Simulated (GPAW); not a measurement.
# Collinear magnetic orders of CrB2 with GPAW, part 2 of 2

Does CrB2 prefer parallel or opposed moments, or none?

GPAW 26.7.0; PBE; plane waves with GPAW's PAW setups, scalar-relativistic.

So far, largest spin moment in the augmentation sphere (μB): step 2 (order 1, typed as ferro +) 1.32; step 3 (run 2 (antiferro q=(0,1/2,0) +-)) 1.37; step 4 (start 3: antiferro q=(0,1/2,1/2) +-) 1.50.

**5. Order 4, typed as antiferro q=(0,0,1/2) +-**

Another pattern of signs weighs the neighbour shells otherwise.

This order needs a doubled cell of 6 atoms. Its mesh is chosen so that both cells sample the same points.

Input file order4.py:

```python
import json
import numpy as np
from ase import Atoms
from ase.parallel import paropen, parprint
from gpaw import GPAW

atoms = Atoms(['Cr', 'Cr', 'B', 'B', 'B', 'B'],
    cell=[[2.97, 0.0, 0.0],
         [-1.485, 2.57209545, 0.0],
         [0.0, 0.0, 6.14]],
    scaled_positions=[[0.0, 0.0, 0.0],
         [0.0, 0.0, 0.5],
         [0.33333333, 0.66666667, 0.25],
         [0.33333333, 0.66666667, 0.75],
         [0.66666667, 0.33333333, 0.25],
         [0.66666667, 0.33333333, 0.75]],
    pbc=True,
    magmoms=[2.5, -2.5, 0.0, 0.0, 0.0, 0.0])
atoms.calc = GPAW(mode={'name': 'pw', 'ecut': 700},
    xc='PBE',
    kpts={'size': (14, 14, 6), 'gamma': True},
    occupations={'name': 'fermi-dirac', 'width': 0.05},
    convergence={'density': 1e-05, 'energy': 1e-05},
    maxiter=200,
    symmetry={'tolerance': 1e-4},
    txt='order4.txt')
e = atoms.get_potential_energy(force_consistent=True)
res = {'free_energy': e, 'energy_sigma0': atoms.get_potential_energy(), 'fermi_energy': atoms.calc.get_fermi_level()}
res['moments'] = atoms.get_magnetic_moments().tolist()
res['total'] = atoms.get_magnetic_moment()
parprint('site moments (muB):', np.round(res['moments'], 3))
parprint(f"total moment: {res['total']:.3f} muB")
parprint(f'free energy: {e:.6f} eV')
atoms.calc.write('order4.gpw')
with paropen('results.json', 'w') as f:
    json.dump(res, f)
```

Run with:

```bash
$ OMP_NUM_THREADS=1 mpirun -n 4 gpaw python order4.py > order4.log
```

Numbers of over 12 decimals in the logs are rounded to 6 here.

The program printed:

```text
site moments (muB): [ 1.52 -1.52 -0.   -0.   -0.   -0.  ]
total moment: 0.000 muB
free energy: -47.637076 eV

--- order4.txt ---
Input parameters:
  mode=PW(ecut=700),
  convergence={'density': 1e-05, 'energy': 1e-05},
  kpts=MonkhorstPack(size=(14, 14, 6), gamma=True),
  maxiter=200,
  occupations=Occupations(name='fermi-dirac', width=0.05),
  symmetry=Symmetry(tolerance=0.0001),
  xc=XC(name='PBE')

[...]
|          7 |        10.147 |     1.000 |        10.147 |     1.000 |
|          8 |        10.147 |     1.000 |        10.147 |     1.000 |
[...]
|         15 |        12.275 |     0.001 |        12.275 |     0.001 |
|         16 |        14.519 |     0.000 |        14.519 |     0.000 |
|         17 |        14.519 |     0.000 |        14.519 |     0.000 |
|         18 |        17.309 |     0.000 |        17.309 |     0.000 |

No gap
No difference between direct/indirect transitions

[key lines of the parts left out:]
Free energy:     -47.637076
Converged in 17 steps
dipole moment: (-7.255858, -12.567515, -15.000293)  # |e|*Ang
Fermi level: 11.916
```

It took 53 s on 4 MPI ranks of Arm Neoverse V1, shared host; peak memory 0.92 GiB; 3.5 min of CPU time.

Read from the output:

```yaml
magnetization: 0 μB
final_state: antiferromagnetic
largest_moment: 1.520 μB
```

It lies 25.4 meV a seeded atom over the first start, and its largest moment is 1.52 μB against 1.32 μB.

**6. Start 5: no spin polarisation**

This run holds no moments, which gives a state to set the others against.

Input file nospin.py:

```python
import json
import numpy as np
from ase import Atoms
from ase.parallel import paropen, parprint
from gpaw import GPAW

atoms = Atoms(['Cr', 'B', 'B'],
    cell=[[2.97, 0.0, 0.0],
         [-1.485, 2.57209545, 0.0],
         [0.0, 0.0, 3.07]],
    scaled_positions=[[0.0, 0.0, 0.0],
         [0.33333333, 0.66666667, 0.5],
         [0.66666667, 0.33333333, 0.5]],
    pbc=True)
atoms.calc = GPAW(mode={'name': 'pw', 'ecut': 700},
    xc='PBE',
    kpts={'size': (14, 14, 12), 'gamma': True},
    occupations={'name': 'fermi-dirac', 'width': 0.05},
    convergence={'density': 1e-05, 'energy': 1e-05},
    maxiter=200,
    symmetry={'tolerance': 1e-4},
    txt='nospin.txt')
e = atoms.get_potential_energy(force_consistent=True)
res = {'free_energy': e, 'energy_sigma0': atoms.get_potential_energy(), 'fermi_energy': atoms.calc.get_fermi_level()}
parprint(f'free energy: {e:.6f} eV')
atoms.calc.write('nospin.gpw')
with paropen('results.json', 'w') as f:
    json.dump(res, f)
```

Run with:

```bash
$ OMP_NUM_THREADS=1 mpirun -n 4 gpaw python nospin.py > nospin.log
```

The program printed:

```text
free energy: -23.753452 eV

--- nospin.txt ---
Input parameters:
  mode=PW(ecut=700),
  convergence={'density': 1e-05, 'energy': 1e-05},
  kpts=MonkhorstPack(size=(14, 14, 12), gamma=True),
  maxiter=200,
  occupations=Occupations(name='fermi-dirac', width=0.05),
  symmetry=Symmetry(tolerance=0.0001),
  xc=XC(name='PBE')

Diagonalizing LCAO Hamiltonian
Converting LCAO to pw mode

        B
           B

       Cr

[...]
|------------|---------------|-----------|
|          0 |        -2.701 |     2.000 |
|          1 |         8.378 |     2.000 |
|          2 |         8.378 |     2.000 |
|          3 |         8.801 |     2.000 |
|          4 |         9.252 |     2.000 |
[...]
|          8 |        14.290 |     0.000 |
|          9 |        17.293 |     0.000 |
|         10 |        17.293 |     0.000 |
|         11 |        19.320 |     0.000 |

No gap
No difference between direct/indirect transitions

[key lines of the parts left out:]
Free energy:     -23.753452
Converged in 13 steps
dipole moment: (-3.640324, -6.305227, -7.525788)  # |e|*Ang
Fermi level: 12.102
```

It took 14 s on 4 MPI ranks; peak memory 0.67 GiB; 55 s of CPU time.

This step gave:

| Property | Result |
| --- | --- |
| final state | non-magnetic (no spin polarisation) |

It lies 90.5 meV a seeded atom over the first start.

**7. Ranking**

These are free energies at a smearing of 0.05 eV, so its entropy term is in the differences. They are divided by the number of seeded atoms, so that cells of unlike size compare. Wavevectors q in the names are fractions of the reciprocal vectors of the first run's cell.

Orders:

```tsv
start	final state	typed order kept	energy over the lowest (meV a seeded atom)	largest site moment (μB)	net moment (μB a primitive cell)	mesh matched	CPU time (s)
ferro +	ferromagnetic	yes	43.47	1.324	1.34	yes	119
antiferro q=(0,1/2,0) +-	antiferromagnetic	yes	0	1.37	0	yes	688.5
antiferro q=(0,1/2,1/2) +-	antiferromagnetic	yes	49.59	1.499	0	no	2366
antiferro q=(0,0,1/2) +-	antiferromagnetic	yes	68.85	1.52	0	yes	211.6
no spin polarisation	non-magnetic	-	133.9	0	0	yes	54.56
```

**8. Results**

```json
{
  "lowest state found": "antiferromagnetic (typed antiferro q=(0,1/2,0) +-)",
  "largest site moment": "1.37 μB",
  "next state": "ferromagnetic, 43.5 meV a seeded atom higher",
  "energy gained by spin polarisation": "134 meV a seeded atom"
}
```

What this shows: The lowest state found is antiferromagnetic, reached from the start antiferro q=(0,1/2,0) +-, with moments up to 1.37 μB. The next state costs 43 meV a seeded atom. 1 run used a mesh that is not equivalent to the first; such rows stand in the table but are not ranked, since the mesh alone shifts their energies. The k meshes of the cells are not all equivalent, which blurs small differences. This is the lowest of 5 finished starts, no proof of the ground state.

[Logs and program files are shortened in this print: banners, set-up blocks, solver, clock and traceback lines can be left out without a mark of their own.]

[Logs are printed without paths, hosts, clocks, repeated set-up lines and the standing remarks that a program may print on its own settings, such as how far it seeks lower states.]

[Hosts, paths, dates, database ids (printed as entryN), source tags and the programs' standing remarks are cut or masked in the printed files.]

[Where a cell is said to come from a database of computed structures, the database is the Materials Project.]
